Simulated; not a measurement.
# Where V_Al-V_O puts its levels in the gap of TiAl2O5 (Cmcm)

Charge states of V_Al-V_O in TiAl2O5 (Cmcm), set against the band edges. Model: a cell of 96 host atoms with 1 Al and 1 O taken out.

Main program and level: unnamed code; place-levels on PBEsol runs: charge-transition levels and formation energies with image-charge correction and potential alignment at the atomic sites.

## (1) Set-up

The cell holds 94 atoms: 12 Ti, 23 Al and 59 O. Its edges and angles: a = 10.812 Å, b = 10.030 Å, c = 9.641 Å, α = 90.0°, β = 90.0°, γ = 111.1°. It derives from TiAl2O5 (space group Cmcm). Nearest the centre at fractional (0.484, 0.452, 0.586): O46 at 1.97 Å, O40 at 2.23 Å, O9 at 2.23 Å, Al53 at 2.24 Å, O45 at 2.36 Å, Ti49 at 2.69 Å, O41 at 2.88 Å, O59 at 2.98 Å.

The host's dielectric constants go in as inputs: (4.04, 4.01, 4.42) for the electrons alone, (10.47, 9.50, 23.16) with the ions, computed on the host (DFPT, PBEsol).

The cell's shortest repeat is 9.6 Å.

## (2) Charge states

A transition level is the Fermi level at which two charge states cost the same, so each charge needs its own total energy, at its own relaxed structure.

Each atom starts 0.05 Å or so off its site in a random direction. Forces are taken at the zone centre alone. The cell holds 2 electrons more than the neutral one, with a uniform background that keeps it neutral on the whole. The electron count is odd, so at least one spin is unpaired; this run locks the moment at 1 μB.

One state's input; the others differ in charge, spin, start and seed, and in occupations where the table says so.

File qm2_M1.relax/input.yaml:

```yaml
crystal:
  lattice:
    - [-10.81153327, 0.0, 0.0]
    - [3.60384442, -9.36046466, 0.0]
    - [0.0, 0.0, 9.64149422]
  atoms:
    - { symbol: Ti, position: [0.10503818, 0.31511455, 0.25] }
    - { symbol: Ti, position: [0.22829515, 0.18488545, 0.75] }
[... 2 atom lines left out ...]
    - { symbol: Al, position: [0.11974583, 0.3592375, 0.55614979] }
    - { symbol: Al, position: [0.2135875, 0.1407625, 0.44385021] }
[... 2 atom lines left out ...]
    - { symbol: O, position: [0.27078353, 0.31235059, 0.56674334] }
[... 23 atom lines left out ...]
    - { symbol: Ti, position: [0.43837152, 0.31511455, 0.25] }
    - { symbol: Ti, position: [0.56162848, 0.18488545, 0.75] }
    - { symbol: Al, position: [0.45307917, 0.3592375, 0.94385021] }
[... 1 atom line left out ...]
    - { symbol: Al, position: [0.54692083, 0.1407625, 0.44385021] }
[... 2 atom lines left out ...]
    - { symbol: O, position: [0.60411686, 0.31235059, 0.56674334] }
    - { symbol: O, position: [0.39588314, 0.18764941, 0.43325666] }
[... 3 atom lines left out ...]
    - { symbol: O, position: [0.4214052, 0.2642156, 0.75] }
    - { symbol: O, position: [0.4851071, 0.4553213, 0.38239659] }
[... 2 atom lines left out ...]
    - { symbol: Ti, position: [0.56162848, 0.68488545, 0.75] }
[... 3 atom lines left out ...]
    - { symbol: Al, position: [0.54692083, 0.6407625, 0.44385021] }
[... 2 atom lines left out ...]
    - { symbol: O, position: [0.60411686, 0.81235059, 0.56674334] }
    - { symbol: O, position: [0.39588314, 0.68764941, 0.43325666] }
[... 1 atom line left out ...]
    - { symbol: O, position: [0.5148929, 0.5446787, 0.88239659] }
[... 7 atom lines left out ...]
    - { symbol: Al, position: [0.7864125, 0.3592375, 0.55614979] }
[... 20 atom lines left out ...]
    - { symbol: O, position: [0.72921647, 0.68764941, 0.43325666] }
[... 5 atom lines left out ...]
    - { symbol: O, position: [0.84822623, 0.5446787, 0.61760341] }
  host:
    repeats: [3, 2, 1]
    atoms:
      - { symbol: Ti, position: [0.31511455, 0.6302291, 0.25] }
      - { symbol: Ti, position: [0.68488545, 0.3697709, 0.75] }
      # ... 14 more atoms of the perfect host
total_charge: -2
basis:
  ecutwfc: 420
  xc_grid: 2
hamiltonian:
  xc: pbesol
kpoints:
  mp_grid: { grid: [1, 1, 1] }
magnetization:
  spin_polarized: true
  initial_magnetization: 1
  spin_locking: { lock_magnetization: hard }
scf:
  occupations: { method: fixed }
  max_iter: 60
output:
  forces: true
  charged_corrections:
    epsilon: [4.04, 4.01, 4.42]
    static_epsilon: [10.47, 9.5, 23.16]
    defect_position: [0.483968, 0.451903, 0.586257]
relax:
  f_tol: 0.02
  max_steps: 80
  random_displacement: { amplitude: 0.05, seed: 6937 }
checkpoint:
  write: "../qm2_M1.relax.run"
  compress: false
  write_wavefunctions: true
  write_every: 100000
```

Started as:

```bash
dft run input.yaml --threads 4 --pin off --max-ram 6594MiB --backend cpu --events-out ev --progress --plain --runs-dir out
```

The run of this state that the levels use, under PBEsol:

File qm2_M1.point/input.yaml:

```yaml
crystal:
  checkpoint: "../qm2_M1.relax.run"
  host: checkpoint
total_charge: -2
basis:
  ecutwfc: 420
  xc_grid: 2
hamiltonian:
  xc: pbesol
kpoints:
  mp_grid: { grid: [1, 1, 1] }
magnetization:
  spin_polarized: true
  initial_magnetization: 1
  spin_locking: { lock_magnetization: hard }
scf:
  occupations: { method: fermi_dirac, width: 0.01 }
  max_iter: 60
output:
  forces: true
  eigenvalues: true
  charged_corrections:
    epsilon: [4.04, 4.01, 4.42]
    static_epsilon: [10.47, 9.5, 23.16]
    defect_position: [0.483968, 0.451903, 0.586257]
  eigenstates: { localisation: true }
  populations: true
  efg: {}
checkpoint:
  read: "../qm2_M1.relax.run"
  write: "../qm2_M1.point.run"
  compress: false
  write_wavefunctions: false
  write_every: 100000
```

Relaxations under PBEsol at the zone centre alone; times on 4 threads of Arm Neoverse V2, shared host:

```
charge  moment (μB)  occupations        outcome  steps  largest displacement against the far atoms (Å)     time
    −2            1        fixed      converged      7                                            0.33  2.7 min
    −1            0        fixed      converged      8                                            0.34     81 s
    −1            2        fixed  not converged      -                                               -     73 s
    −1            2  fermi-dirac      converged      8                                            0.26  3.8 min
     0            1        fixed  not converged      -                                               -     72 s
     0            1  fermi-dirac      converged      9                                            0.29  3.6 min
    +1            0        fixed  not converged      -                                               -     30 s
    +1            0  fermi-dirac      converged     10                                            0.31  2.9 min
    +1            2        fixed      converged     12                                            0.30  4.7 min
```

Single points under PBEsol at the zone centre alone; times on 4 threads of Arm Neoverse V2, shared host:

```
charge  moment (μB)  occupations    outcome   time
    −2            1  fermi-dirac  converged   28 s
    −1            0  fermi-dirac  converged  9.6 s
    −1            2  fermi-dirac  converged   29 s
     0            1  fermi-dirac  converged   25 s
    +1            0  fermi-dirac  converged    9 s
    +1            2  fermi-dirac  converged   41 s
```

Distances (Å) from the ideal centre to the nearest atoms after relaxation with PBEsol:

```
charge  moment (μB)      1.      2.      3.       4.      5.      6.
    −2            1  O 1.94  O 2.36  O 2.37  Al 2.43  O 2.61  O 2.84
    −1            0  O 1.97  O 2.35  O 2.37  Al 2.40  O 2.60  O 2.79
    −1            2  O 1.95  O 2.37  O 2.38  Al 2.44  O 2.57  O 2.85
     0            1  O 1.97  O 2.37  O 2.38  Al 2.42  O 2.57  O 2.80
    +1            0  O 1.95  O 2.36  O 2.37  Al 2.40  O 2.56  O 2.84
    +1            2  O 1.95  O 2.37  O 2.39  Al 2.41  O 2.55  O 2.82
```

## (3) Levels against the band edges, PBEsol

A charged cell interacts with its images and the background, and its potential has another zero than the host's. place-levels removes the first by a point-charge model, screened by the static dielectric constant since the ions have relaxed around the charge, and the second by comparing potentials at atoms far from the defect.

The host is a run of the defect-free crystal in the same cutoffs, grids and k-points, so that basis and sampling errors cancel in part in the differences. The host is run in a cell of 16 atoms on a matching mesh. Its band edges are searched through the zone by a band path, so the gap is smaller than, or equal to, that on the mesh. Chemical potentials are energies per atom of Al (fcc) and O (O2 molecule), run with the same functional and cutoff.

File levels.point.yaml:

```yaml
host:
  run: host.point.run
states: [qm2_M1.point.run, qm1.point.run, qm1_M2.point.run, q0_M1.point.run, qp1.point.run, qp1_M2.point.run]
geometry_from:
  qm2_M1.point.run: qm2_M1.relax.run
  qm1.point.run: qm1.relax.run
  qm1_M2.point.run: qm1_M2.relax_smeared.run
  q0_M1.point.run: q0_M1.relax_smeared.run
  qp1.point.run: qp1.relax_smeared.run
  qp1_M2.point.run: qp1_M2.relax.run
  host.point.run: host.relax.run
chemical_potentials:
  Al:
    energy: -524.553864
    dataset: <sha256 of the dataset>
  O:
    energy: -558.282649
    dataset: "<sha256 of the dataset>"
```

Started as:

```bash
dft place-levels levels.point.yaml -- --threads 4 --pin off --max-ram 6594MiB
```

Numbers of over 12 decimals in the logs are rounded to 6 here.

What it wrote:

```text
[... repeated set-up lines and file paths are left out, and long positions are rounded to six places ...]
(+1/0) 0.011 eV above the valence edge, 3.012 eV under the conduction edge
(0/-1) 0.295 eV above the valence edge, 2.728 eV under the conduction edge
(-1/-2) 3.023 eV above the valence edge (+3.036 eV without the band-filling correction), 0.000 eV under the conduction edge
formation energy of charge +1: +11.551 eV with the Fermi level at the valence edge
formation energy of charge 0: +11.562 eV with the Fermi level at the valence edge
formation energy of charge -1: +11.856 eV with the Fermi level at the valence edge
formation energy of charge -2: +14.879 eV with the Fermi level at the valence edge
  edges by pbesol, gap 3.023 eV; the host is sampled to repeats of 9.64 Å
  the defect's cells are sampled to repeats of 9.64 Å, like sampling
  charge +1: -74981.6336 eV with its correction of -0.191 eV, at epsilon [10.47, 9.5, 23.16], aligned at sites: -0.3362 eV, mean over 48 atomic sites at or beyond 4.82 Å from the defect at [0.4840, 0.4519, 0.5863], with +0.023203 for the charge's moments and [...]
  states[5] (qp1_M2.point.run): levels filled in part (TS 0.004 eV): its energy is of no whole electron's
  charge 0: +0.000 eV for its dipole among its images, +0.963 omitted
  states[3] (q0_M1.point.run): levels filled in part (TS 0.001 eV): its energy is of no whole electron's
  charge -1: -74967.6833 eV with its correction of +0.376 eV, at epsilon [10.47, 9.5, 23.16], aligned at sites: -0.2304 eV, mean over 48 atomic sites at or beyond 4.82 Å from the defect at [0.4840, 0.4519, 0.5863], with +0.007696 for the charge's moments and [...]
  charge -2: -74957.8251 eV with its correction of +0.924 eV, at epsilon [10.47, 9.5, 23.16], aligned at sites: -0.1716 eV, mean over 48 atomic sites at or beyond 4.82 Å from the defect at [0.4840, 0.4519, 0.5863], with +0.004347 for the charge's moments and [...]
  charge +1: states[4] (qp1.point.run) stands 0.087 eV higher, with a moment of 0.00 μB against 2.00
  states[4] (qp1.point.run): levels filled in part (TS 0.024 eV): its energy is of no whole electron's
  charge -1: states[2] (qm1_M2.point.run) stands 2.606 eV higher, with a moment of 2.00 μB against 0.00
  states[2] (qm1_M2.point.run): levels filled in part (TS 0.002 eV): its energy is of no whole electron's
  of states[5] (qp1_M2.point.run): how wide its charge is, is not read beside other atoms or cores, and a band state would take no correction. [...]
  of states[3] (q0_M1.point.run): its only k-point is the zone centre, where a defect's energies can be off by tenths of an eV or more: see "From the zone centre to a mesh" in the quickstart; [...]
  of states[1] (qm1.point.run): how wide its charge is, is not read beside other atoms or cores, and a band state would take no correction. [...]
  of states[0] (qm2_M1.point.run): how wide its charge is, is not read beside other atoms or cores, and a band state would take no correction. [...]
  of states[4] (qp1.point.run): how wide its charge is, is not read beside other atoms or cores, and a band state would take no correction. [...]
  of states[2] (qm1_M2.point.run): how wide its charge is, is not read beside other atoms or cores, and a band state would take no correction. [...]
```

Wall time 0.38 s (4 threads of Arm Neoverse V2, shared host).

Levels between the charges placed, in eV above the valence top:

```
        gap (eV)  (+1/0)  (0/−1)  (−1/−2)
PBEsol      3.02    0.01    0.29     3.02
```

Corrections by state:

```
charge  moment (μB)  image terms and alignment (eV)  band filling (eV)                                 ε used  over the lowest of its charge, as the program ranks them, band filling apart (eV)
    +1          2.0                          -0.191                  -  principal values (9.50, 10.47, 23.16)                                                                              0.000
     0          1.0                           0.000                  -                                      -                                                                              0.000
    −1          0.0                           0.376                  -  principal values (9.50, 10.47, 23.16)                                                                              0.000
    −2          1.0                           0.924             -0.013  principal values (9.50, 10.47, 23.16)                                                                              0.000
    +1          0.0                          -0.232                  -  principal values (9.50, 10.47, 23.16)                                                                              0.087
    −1          2.0                           0.367                  -  principal values (9.50, 10.47, 23.16)                                                                              2.606
```

From the program's caveats on the states, each cut to its opening words:

- charge +1 (2 μB), −1, −2 (1 μB), +1, −1 (2 μB): how wide its charge is, is not read beside other atoms or cores, and a band state would take no correction
- charge +1 (2 μB), 0 (1 μB), −1, −2 (1 μB), +1, −1 (2 μB): its only k-point is the zone centre, where a defect's energies can be off by tenths of an eV or more
- charge +1 (2 μB): the far atoms show a dipole or second moment of the defect's charge, for which the correction takes or leaves out 0.289 eV: further moments aren't read, and [...]
- charge +1 (2 μB), 0 (1 μB), −2 (1 μB), −1 (2 μB): flagged: stability check not made
- charge 0 (1 μB): the far atoms show a dipole or second moment of the defect's charge, for which the correction takes or leaves out 0.963 eV: further moments aren't read, and [...]
- charge −1: the far atoms show a dipole or second moment of the defect's charge, for which the correction takes or leaves out 2.394 eV: further moments aren't read, and [...]
- charge −2 (1 μB): a band-filling correction moves a carrier to the host's band edge, which changes its energy by -0.013 eV
- charge −2 (1 μB): the far atoms show a dipole or second moment of the defect's charge, for which the correction takes or leaves out 2.36 eV: further moments aren't read, and the [...]
- charge +1: the far atoms show a dipole or second moment of the defect's charge, for which the correction takes or leaves out 0.74 eV: further moments aren't read, and the [...]
- charge −1 (2 μB): the far atoms show a dipole or second moment of the defect's charge, for which the correction takes or leaves out 0.906 eV: further moments aren't read, and [...]
- charge −1 (2 μB): its displacements don't fall off away from the defect: farther atoms stand 0.031 Å off the host's places
- charge −1 (2 μB): its moments are held at its close (magnetization.spin_locking), by a field of 1.426 eV a Bohr magneton, and its energy and levels are of the state that this [...]

Chemical potentials of the elements' reference phases, run alike. Formation energy by charge state (elemental references; gap 3.02 eV):

```
charge  at valence top (eV)  at conduction bottom (eV)  correction included (eV)
    +1                11.55                      14.57                     -0.19
     0                11.56                      11.56                      0.00
    −1                11.86                       8.83                      0.38
    −2                14.88                       8.83                      0.91
```

(Fermi level (eV), lowest formation energy (eV)): (0.00, 11.55), (0.27, 11.56), (0.55, 11.31), (0.82, 11.03), (1.10, 10.76), (1.37, 10.48), (1.65, 10.21), (1.92, 9.93), (2.20, 9.66), (2.47, 9.38), (2.75, 9.11), (3.02, 8.83)

The lowest state changes at 0.01 eV (+1/0) and 0.29 eV (0/−1) above the valence top.

## (4) What a wrong or other choice does

In this try the input is made faulty on purpose, to show what that does.

Another version of the file is tried.

levels.try1.yaml is levels.point.yaml with these lines changed:

```diff
-  run: host.point.run
+  run: qm2_M1.point.run
```

Started as:

```bash
dft place-levels levels.try1.yaml -- --threads 4 --pin off --max-ram 6594MiB
```

What it wrote:

```text
Error: geometry_from (host.point.run): no state or end of a change is of that run, nor, for geometry_from, the host
```

Wall time 0.01 s (4 threads of Arm Neoverse V2, shared host).

The change: a defect cell named as host.

No levels were formed: the file was rejected.

## (5) What came out

```
gap of the host                                                             : 3.02 eV (PBEsol)
level (plus 1/0)                                                            : 0.01 eV above the valence top
level (0/minus 1)                                                           : 0.29 eV above the valence top
level (minus 1/minus 2)                                                     : 3.02 eV above the valence top, at the conduction bottom (3.04 eV above the valence top without the band-filling term)
lowest of the charges placed, just above the valence top (0.02 eV)          : 0
lowest of the charges placed, just below the conduction bottom (0.02 eV)    : −1
lowest formation energy at mid-gap of the charges run, elemental references : 10.34 eV
```

What this shows: Of the charges placed (−2, −1, 0 and +1), the lowest changes at 0.29 eV (0/−1) above the valence top, in a gap of 3.02 eV. (0/−1) lies nearer to a band edge than the share of the finite-size correction in it (0.38 eV), and that correction holds for a localised charge alone. (+1/0) lies 0.01 eV from a band edge, less than the doubt on such levels. States placed: +1 at 2 μB and 0 μB; 0 at 1 μB; −1 at 0 μB and 2 μB; −2 at 1 μB. Other spin states or structures, where not listed, weren't placed. The program finds carriers beyond a band edge of the host and adds a band-filling term at charge −2 (-0.01 eV); steps to such a charge show no bound level, and a defect level inside a band would be read the same way. Limits: sampling at the zone centre alone can move energies of charged and open-shell states by tenths of an eV or more in cells of this size; PBEsol makes the gap too small and tends to spread out bound carriers; where a gas molecule sets a chemical potential or the host's formation energy, its binding is uncorrected.

[Logs are printed without paths, hosts, clocks, repeated set-up lines and the standing remarks that a program may print on its own settings, such as how far it seeks lower states.]

[Hosts, paths, dates, database ids (printed as entryN), source tags and the programs' standing remarks are cut or masked in the printed files.]

[Where a table of states has a column of steps, it counts the stored structures, which are thinned; the runs took as many ionic steps or more.]

[A defect's name tells the site on which it was built; relaxed atoms can leave that site.]

[For some hosts the program warned that the k-mesh of the response run may be too coarse for force constants and the static dielectric constant; such warnings are not shown here.]
